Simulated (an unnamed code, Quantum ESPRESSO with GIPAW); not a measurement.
# Al2O3 (Corundum): reducing one 17O shielding tensor by hand

A GIPAW calculation (PBE, plane-wave PAW, Quantum ESPRESSO with GIPAW in a patched development version; no macroscopic shape term) gives this shielding tensor, in ppm and Cartesian axes, for one O site of Al2O3 (Corundum) (atom 5; bound to Al4; site symmetry 2):

```
    166.75        2.78       -2.33
      2.78      169.96        1.34
     -1.17        0.67      168.11
```

The cell is the R-3c form of a database entry, static and at 0 K.

**Task.** Find the isotropic shielding, the principal values, span and skew, and the reduced anisotropy and asymmetry.

1. The isotropic value is a third of the trace: (166.75 + 169.96 + 168.11) / 3 = 168.3 ppm.

2. Line positions depend to first order on the symmetric part alone, (σ + σᵀ)/2. The antisymmetric part, at most 0.6 ppm here, drops out. Less the isotropic value, the symmetric part is

```
     -1.52        2.78       -1.75
      2.78        1.69        1.01
     -1.75        1.01       -0.16
```

3. For this traceless matrix D, let p = tr(D²)/6 = 4.799 and q = det(D)/2 = -5.862. With φ = arccos(q / p^(3/2)) / 3 = 41.30°, the eigenvalues are 2√p cos(φ + 120°·m): 3.3, 0.9 and -4.1. So σ11 = 164.1, σ22 = 169.1 and σ33 = 171.6 ppm.

4. Span Ω = σ33 − σ11 = 7.4 ppm. Skew κ = 3(σ_iso − σ22)/Ω = -0.35.

5. In the Haeberlen order, zz is the value farthest from σ_iso (164.1), yy the nearest (169.1). The reduced anisotropy is σ_zz − σ_iso = -4.1 ppm and η = (σ_yy − σ_xx)/(σ_zz − σ_iso) = 0.59.

6. From the shielding alone, a static powder pattern of a rigid site is 7.4 ppm wide, with its peak 2.4 ppm from the most shielded edge; the quadrupolar coupling of this nucleus reshapes it and can swamp it.

Wall times in the study that this comes from, which may hold more runs than are used here (PBE, Al2O3, 10 atoms, k-mesh 4×4×4, cutoff 55 Ry), all on 8 MPI ranks of Arm Neoverse V1, shared host:

| program | run | wall time |
| --- | --- | --- |
| Quantum ESPRESSO's pw.x | SCF | 49 s |
| Quantum ESPRESSO's gipaw.x | NMR shieldings | 3.1 min |

Each time is that of one step. Some steps read the files of earlier runs, which need not all be listed here.

[Banner, clock, file and message-heading lines were taken out of the pw.x and gipaw.x logs.]

[Logs are printed without paths, hosts, clocks, repeated set-up lines and the standing remarks that a program may print on its own settings, such as how far it seeks lower states.]

[Hosts, paths, dates, database ids (printed as entryN), source tags and the programs' standing remarks are cut or masked in the printed files.]

[This study's Quantum ESPRESSO runs used a patched development version (8.0dev).]
